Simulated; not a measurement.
# MgS (F-43m): the cell at rest

Wanted: the relaxed cell of MgS (F-43m).

Program: an electronic-structure code. Level of theory: DFT PBEsol, scalar-relativistic, plane waves, PAW. Results are calculated unless marked as measured.

## (1) Starting point

The structure is cubic, space group F-43m (No. 216). Conventional cell: a = 5.666 Å, b = 5.666 Å, c = 5.666 Å, α = 90.00°, β = 90.00°, γ = 90.00°. Mg has 4 S at 2.45 Å nearest. S has 4 Mg at 2.45 Å nearest. Farther neighbours and most contacts between anions are not listed.

## (2) A coarse first look

First a cheap look: the gap decides the mesh and the occupations, the pressure tells how far the cell has to move.

input.yaml reads:

```yaml
crystal:
  lattice:
    - [0.0, 2.8331200468, 2.8331200468]
    - [2.8331200468, 0.0, 2.8331200468]
    - [2.8331200468, 2.8331200468, 0.0]
  atoms:
    - { symbol: Mg, position: [0.0, 0.0, 0.0] }
    - { symbol: S, position: [0.75, 0.75, 0.75] }
kpoints:
  mp_grid: { grid: [6, 6, 6] }
hamiltonian:
  xc: pbesol
scf:
  occupations: { method: gaussian, width: 0.1 }
output:
  forces: true
  stress: true
  eigenvalues: true
```

Command:

```bash
$ dft run input.yaml --threads 4 --pin off --max-ram 7168MiB --backend cpu --events-out ev --progress --plain --runs-dir out
```

Numbers of over 12 decimals in the logs are rounded to 6 here.

The log of the run:

```text
Engine: dft, x86_64-unknown-linux-gnu
Pseudopotentials: kind: paw
Pseudopotential: Mg, paw, valence charge 10, recommended cutoff 420 eV (normal), Mg.paw
Pseudopotential: S, paw, valence charge 6, recommended cutoff 420 eV (normal), S.paw
Functional definition: PBEsol
  exchange = pbesol_x
  correlation = pbesol_c
Crystal: 2 atoms, lattice volume = 45.480 Å³
[...]
--- Band table (eV; the first three rows and the last of 16) ---
  k-point 0: bands = [... 4 lower, -8.2138, 3.0479, 3.0479, 3.0479, 6.3302, 10.8825, 10.8825, 10.8825]
  k-point 1: bands = [... 4 lower, -8.0599, 1.9549, 2.9576, 2.9576, 7.3492, 10.6235, 11.1339, 11.1339]
  k-point 2: bands = [... 4 lower, -7.7159, 0.4896, 2.7939, 2.7939, 8.0464, 10.8508, 10.8508, 11.0578]
  k-point 15: bands = [... 4 lower, -7.2897, 0.5155, 1.4705, 1.7685, 7.8681, 9.7764, 12.2954, 12.3134]
[key lines of the parts left out:]
SCF converged after 6 iterations
Free energy (F): -2799.760940 eV
Fermi energy:    4.690719 eV
P = ⅓ Tr σ = -0.4303 GPa (-4.303 kbar)
```

Wall time 2.5 s (4 threads of AMD EPYC 7R43, shared host); peak memory 0.32 GiB.

This step gave:

```
pressure           : -0.4303 GPa
gap on the k-mesh  : 3.282 eV
volume per atom    : 22.74 Å³
direct gap on mesh : 3.282 eV
```

The coarse mesh shows a gap of 3.28 eV and a pressure of -0.4 GPa.

## (3) Bringing the structure to rest

The cell and atoms are relaxed, since residual forces and stress would shift the frequencies.

input.yaml, the sections that differ from step 2:

```yaml
scf:
  occupations: { method: gaussian, width: 0.02 }
relax:
  adjacent_minimum: "off"
  f_tol: 0.005
  max_steps: 80
  cell: { stress_tol: 0.05 }
# crystal, kpoints, hamiltonian, output: as in step 2
```

The log of the run:

```text
[...]
Crystal: 2 atoms, lattice volume = 45.480 Å³
Basis set: ecut = 420 eV, 893 PW (Γ), exchange–correlation on 54×54×54 points (8 copies of the dense FFT grid, shifted against one another)
Bands: 12, of which v1, the nominal top of the filled ones, is band 8 counted from 1 (7 counted from 0)
Symmetry: 24 space group operations
[...]
k-points: 16 of 216 (time reversal used)
[...]
SCF iter   1: F=—  HF=-2799.763968 eV  |F-HF|=—  |Δ(HF+E_count)|=         —  Δρ=3.13e-3  dr2=7.29e-3  ethr=1.77e-3  ⟨swp⟩=6.6  Hψ=1245  notcnv=0
[...]
SCF iter   6: F=-2799.760940 eV  HF=-2799.760940 eV  |F-HF|=2.97e-10  |Δ(HF+E_count)|=   1.20e-8  Δρ=1.18e-6  dr2=7.80e-10  ethr=5.50e-11  ⟨swp⟩=2.0  Hψ=639  notcnv=0
SCF 1 converged in 6 iterations: F = -2799.760940 eV  dr2 = 7.80e-10
[...]
relax step   1: F+E_penalty+E_count = -2799.76094037 eV  Δ(F+E_penalty+E_count) = +0.000e0 eV  max|allowed force component| = 1.295e-16 eV/Å  Δτ_max = 0.0000 Å  P = -0.430 GPa  Ω = 45.480 Å³  (6 SCF iters, dr2 threshold 1.00e-7 eV, accepted)
Crystal: 2 atoms, lattice volume = 45.246 Å³
[...]
iter 1 solved again at ethr=1.65e-7 eV; its pass at ethr=3.10e-3 eV (dr2=2.64e-5 eV) is discarded
[...]
SCF iter   4: F=-2799.761363 eV  HF=-2799.761362 eV  |F-HF|=4.57e-9  |Δ(HF+E_count)|=   5.20e-9  Δρ=5.35e-6  dr2=9.14e-9  ethr=1.25e-9  ⟨swp⟩=5.1  Hψ=823  notcnv=0
SCF 2 converged in 4 iterations: F = -2799.761363 eV  dr2 = 9.14e-9
relax step   2: F+E_penalty+E_count = -2799.76136250 eV  Δ(F+E_penalty+E_count) = -4.221e-4 eV  max|allowed force component| = 6.997e-17 eV/Å  Δτ_max = 0.0000 Å  P = -0.138 GPa  Ω = 45.246 Å³  energy of the carried Pulay correction = +5.565e-6 eV  (4 SCF iters, dr2 threshold 2.00e-7 eV, accepted)
Crystal: 2 atoms, lattice volume = 45.136 Å³
[...]
SCF iter   4: F=-2799.761412 eV  HF=-2799.761412 eV  |F-HF|=8.96e-10  |Δ(HF+E_count)|=   4.40e-9  Δρ=2.53e-6  dr2=2.19e-9  ethr=2.98e-10  ⟨swp⟩=4.1  Hψ=578  notcnv=0
SCF 3 converged in 4 iterations: F = -2799.761412 eV  dr2 = 2.19e-9
relax step   3: F+E_penalty+E_count = -2799.76141205 eV  Δ(F+E_penalty+E_count) = -4.955e-5 eV  max|allowed force component| = 7.748e-17 eV/Å  Δτ_max = 0.0000 Å  P = +0.002 GPa  Ω = 45.136 Å³  energy of the carried Pulay correction = +8.183e-6 eV  (4 SCF iters, dr2 threshold 4.76e-8 eV, accepted)
[...]
SCF iter   1: F=—  HF=-2799.761398 eV  |F-HF|=—  |Δ(HF+E_count)|=         —  Δρ=6.19e-6  dr2=8.51e-9  ethr=6.32e-6  ⟨swp⟩=2.6  Hψ=1607  notcnv=0
eigensolver tolerance schedule: the retry pair's looser diagonalisation over-reported the residual by 118818.05 of it (diagonalisation noise at an unbounded share of the residual, at the tolerance the schedule requests for it); recorded, not acted on — ethr = c·dr2/N_el stays at c = 1.0e-1
SCF iter   2: F=—  HF=-2799.761403 eV  |F-HF|=—  |Δ(HF+E_count)|=   4.97e-6  Δρ=2.37e-6  dr2=1.14e-9  ethr=5.32e-11  ⟨swp⟩=3.7  Hψ=460  notcnv=0
[...]
SCF iter   4: F=-2799.761403 eV  HF=-2799.761403 eV  |F-HF|=4.09e-12  |Δ(HF+E_count)|=  3.47e-10  Δρ=2.03e-7  dr2=1.94e-11  ethr=1.00e-12  ⟨swp⟩=4.0  Hψ=899  notcnv=0
SCF 4 converged in 4 iterations: F = -2799.761403 eV  dr2 = 1.94e-11
relax step   4: F+E_penalty+E_count = -2799.76140262 eV  Δ(F+E_penalty+E_count) = +9.435e-6 eV  max|allowed force component| = 8.269e-17 eV/Å  Δτ_max = 0.0000 Å  P = +0.001 GPa  Ω = 45.136 Å³  stress off target by 1.50e-3 GPa  SCF on the basis re-selected at this cell (its energy is not comparable with the rows above)  (4 SCF iters)
basis re-selected at this cell: Δ(F+E_penalty+E_count) = +9.435e-6 eV, ΔP = -0.000 GPa vs the last step (what re-selecting the basis moved, of the pressure what is left beyond the Pulay correction that the steps carried, after the strain that the cell walked since its last selection, with what the two solves' SCF thresholds leave and, on support functions, any second-order correction that the steps lacked; it is no m [...]
SCF converged after 4 iterations
Free energy (F): -2799.761403 eV
[...]
Internal energy: -2799.761403 eV  (E = F + TS)
E sigma→0 (E₀):  -2799.761403 eV
Fermi energy:    4.770463 eV
[...]
--- Stress (GPa, compression-positive) ---
        0.001497       0.000000      -0.000000
        0.000000       0.001497       0.000000
       -0.000000       0.000000       0.001497
  P = ⅓ Tr σ = 0.0015 GPa (0.015 kbar)
--- Band table (eV; the first three rows and the last of 16) ---
  k-point 0: bands = [... 4 lower, -8.1761, 3.1109, 3.1109, 3.1109, 6.4299, 10.9641, 10.9641, 10.9641]
  k-point 1: bands = [... 4 lower, -8.0199, 2.0110, 3.0199, 3.0199, 7.4507, 10.7099, 11.2170, 11.2170]
  k-point 2: bands = [... 4 lower, -7.6701, 0.5330, 2.8551, 2.8551, 8.1397, 10.9271, 10.9271, 11.1578]
  k-point 15: bands = [... 4 lower, -7.2363, 0.5600, 1.5187, 1.8190, 7.9326, 9.8597, 12.3924, 12.4182]
--- Relaxed structure (3 steps of the walk, 3 accepted, 1 SCFs on fresh bases) ---
  F+E_penalty+E_count = -2799.76140262 eV   max|allowed force component| = 8.269e-17 eV/Å   (the final SCF, on the basis selected at the relaxed cell)
  cell:  # Å, volume = 45.1364 Å³
    - [0, 2.825957, 2.825957]
    - [2.825957, 0, 2.825957]
    - [2.825957, 2.825957, 0]
  atoms:
    - { symbol: Mg, position: [0, 0, 0] }
    - { symbol: S, position: [0.75, 0.75, 0.75] }
```

Run time: 2.4 s. Hardware: 4 threads; peak memory 0.36 GiB; 6.9 s of CPU time.

Step by step:

```tsv
step	energy less that of the first step (eV)	largest force component (eV/Å)	pressure (GPa)	volume (Å³)
1	0.0000	0.0000	-0.43	45.48
2	-0.0004	0.0000	-0.14	45.25
3	-0.0005	0.0000	0.00	45.14
4*	-0.0005	0.0000	0.00	45.14
```

Relaxation steps marked * repeat the geometry before them on a plane-wave basis chosen anew for their cell, so energy and pressure can jump there.

The run keeps the 24 symmetry operations that it works with, so distortions that break them were not tested.

```tsv
conventional cell, symmetrised	before	after	change
a (Å)	5.666	5.652	-0.3 %
b (Å)	5.666	5.652	-0.3 %
c (Å)	5.666	5.652	-0.3 %
volume (Å³/atom)	22.74	22.57	-0.8 %
```

The relaxed structure:

```xyz
2
Lattice="0.0000 2.8260 2.8260 2.8260 0.0000 2.8260 2.8260 2.8260 0.0000" Properties=species:S:1:pos:R:3 pbc="T T T"
Mg    0.0000    0.0000    0.0000
S     4.2389    4.2389    4.2389
```

This step gave:

- pressure: 0.001497 GPa
- gap on the k-mesh: 3.319 eV
- volume per atom: 22.57 Å³
- direct gap on mesh: 3.319 eV

In this step the volume went from 22.74 to 22.57 Å³/atom.

## (4) Relaxing to small forces for the phonons

Phonons need a cell at rest on their own settings, so the relaxation is repeated with tight tolerances on forces and stress on the k mesh and occupations of the first response run.

input.yaml reads:

```yaml
crystal:
  lattice:
    - [0.0, 2.8259567798, 2.8259567798]
    - [2.8259567798, 0.0, 2.8259567798]
    - [2.8259567798, 2.8259567798, 0.0]
  atoms:
    - { symbol: Mg, position: [0.0, 0.0, 0.0] }
    - { symbol: S, position: [0.75, 0.75, 0.75] }
kpoints:
  mp_grid: { grid: [8, 8, 8] }
hamiltonian:
  xc: pbesol
scf:
  occupations: { method: fixed }
output:
  forces: true
  stress: true
  eigenvalues: true
  write_density: true
  write_potential: true
  elf: true
  volumetric_format: npy
relax:
  adjacent_minimum: "off"
  f_tol: 0.001
  max_steps: 60
  cell: { stress_tol: 0.01 }
```

The log of the run:

```text
[...]
Crystal: 2 atoms, lattice volume = 45.136 Å³
Basis set: ecut = 420 eV, 893 PW (Γ), exchange–correlation on 54×54×54 points (8 copies of the dense FFT grid, shifted against one another)
Bands: 12, of which v1, the nominal top of the filled ones, is band 8 counted from 1 (7 counted from 0)
[... 1 set-up line as in the run before ...]
[...]
k-points: 29 of 512 (time reversal used)
[...]
k-point 28: bands = [... 4 lower, -7.2349, 0.7802, 1.2291, 1.7473, 8.4923, 10.9974, 11.1575, 11.5361]
--- Relaxed structure (1 steps of the walk, 1 accepted, 1 SCFs on fresh bases) ---
[...]
cell:  # Å, volume = 45.1364 Å³
    - [0.0, 2.8259567798, 2.8259567798]
    - [2.8259567798, 0.0, 2.8259567798]
    - [2.8259567798, 2.8259567798, 0.0]
  atoms:
    - { symbol: Mg, position: [0.0, 0.0, 0.0] }
    - { symbol: S, position: [0.75, 0.75, 0.75] }
[key lines of the parts left out:]
SCF converged after 7 iterations
Free energy (F): -2799.761992 eV
Fermi energy:    3.110177 eV
P = ⅓ Tr σ = -0.0025 GPa (-0.025 kbar)
```

The job ended after 2.1 s (4 threads; peak memory 0.33 GiB; 6.5 s of CPU time).

Little changed from the start: no atom moved by 0.005 Å and no cell edge by 0.1 %.

Numbers from this step:

```
pressure : -0.002541 GPa
```

Electrostatic potential energy in the ac plane of a cell with a along [110], b along [-110] and c along [001] of the cube at fractional y = 0.000, with atoms of Mg and S within 0.2 Å of it. With pseudopotentials it is smooth inside the atoms' cores, unlike the true potential.

Ten even steps from '_' (-48 eV) to '@' (9 eV), each cell a mean:
```
__::##%%@@@@@@@@%%++____::##%%@@@@@@@@%%++__
==**%%@@@@@@@@@@%%##++==**%%@@@@@@@@@@%%##++
%%%%@@@@@@@@@@@@@@%%%%%%%%@@@@@@@@@@@@@@%%%%
@@@@@@@@@@@@@@@@@@@@@@@@@@@@@@@@@@@@@@@@@@@@
@@@@@@@@@@@@@@@@@@@@@@@@@@@@@@@@@@@@@@@@@@@@
@@@@@@@@@@@@@@@@@@@@@@@@@@@@@@@@@@@@@@@@@@@@
@@@@@@@@@@@@@@@@@@@@@@@@@@@@@@@@@@@@@@@@@@@@
@@@@@@@@@@@@@@@@@@@@@@@@@@@@@@@@@@@@@@@@@@@@
@@@@@@@@%%##%%@@@@@@@@@@@@@@@@%%##%%@@@@@@@@
@@@@@@%%++--==**@@@@@@@@@@@@%%++--==**@@@@@@
@@@@@@**::----==%%@@@@@@@@@@**::----==%%@@@@
@@@@%%**::==--==%%@@@@@@@@%%**::==--==%%@@@@
##%%%%##==----**%%%%####%%%%##==----**%%%%##
..==##%%%%####%%%%**::..==##%%%%####%%%%**::
__..##%%@@@@@@@@%%==____..##%%@@@@@@@@%%==__
```
Columns run along a (8.0 Å; values clipped at the 3rd and 97th percentile), rows up along c (5.7 Å), edges of the conventional cell, whose origin can differ from the input's. Atoms in or near the plane, at fractional coordinates: Mg at (0.50, 0.00), Mg at (0.00, 0.00), S at (0.75, 0.25), S at (0.25, 0.25).

Valence density in the ac plane of a cell with a along [110], b along [-110] and c along [001] of the cube at fractional y = 0.000, with atoms of Mg and S within 0.2 Å of it. It is the smooth field of the valence electrons, not physical close to the nuclei.

Values in e/Å³, 8 rows by 16 columns, each cell a mean:
```
 8  1  0  0  0  0  0  5  8  1  0  0  0  0  0  5
 0  0  0  0  0  0  0  0  0  0  0  0  0  0  0  0
 0  0  0  0  0  0  0  0  0  0  0  0  0  0  0  0
 0  0  0  0  0  0  0  0  0  0  0  0  0  0  0  0
 0  0  0  1  1  0  0  0  0  0  0  1  1  0  0  0
 0  0  1  1  1  1  0  0  0  0  1  1  1  1  0  0
 0  0  1  1  1  1  0  0  0  0  1  1  1  1  0  0
13  1  0  0  0  0  0  8 13  1  0  0  0  0  0  8
```
Columns run along a (8.0 Å), rows up along c (5.7 Å), edges of the conventional cell, whose origin can differ from the input's. Atoms in or near the plane, at fractional coordinates: Mg at (0.50, 0.00), Mg at (0.00, 0.00), S at (0.75, 0.25), S at (0.25, 0.25).

ELF in the ac plane of a cell with a along [110], b along [-110] and c along [001] of the cube at fractional y = 0.000, with atoms of Mg and S within 0.2 Å of it. It is the smooth field of the valence electrons, not physical close to the nuclei.

Ten even steps from '0' (0.01) to '9' (0.89), each cell a mean:
```
3301343202433013432024
2100000000221000000002
0000000000000000000000
0000000000000000000000
0000000000000000000000
0000000000000000000000
0001233100000012331000
0014677520000146775200
0147899862001478998620
0368878984103688789841
1489613896214896138962
0499714997204997149972
0169978983001699789830
3228999951332289999513
3314788612333147886123
```
Columns run along a (8.0 Å), rows up along c (5.7 Å), edges of the conventional cell, whose origin can differ from the input's. Atoms in or near the plane, at fractional coordinates: Mg at (0.50, 0.00), Mg at (0.00, 0.00), S at (0.75, 0.25), S at (0.25, 0.25).

The forces vanish by symmetry and the pressure is -0.003 GPa, within the tolerances set. The cell now holds 22.57 Å³/atom.

## (5) Summary of results

```yaml
space_group_after_relaxation_within_0p01_a: F-43m
lattice_constant_a: 5.652 Å
lattice_constant_b: 5.652 Å
lattice_constant_c: 5.652 Å
volume_per_atom: 22.6 Å³
gap_on_the_k_mesh: 3.32 eV
```

The forces vanish by symmetry and the pressure is -0.003 GPa, within the tolerances set. The cell now holds 22.57 Å³/atom. The relaxation keeps the symmetry of its start, so it says nothing on stability against lower symmetry.

[Logs are printed without paths, hosts, clocks, repeated set-up lines and the standing remarks that a program may print on its own settings, such as how far it seeks lower states.]

[Hosts, paths, dates, database ids (printed as entryN), source tags and the programs' standing remarks are cut or masked in the printed files.]
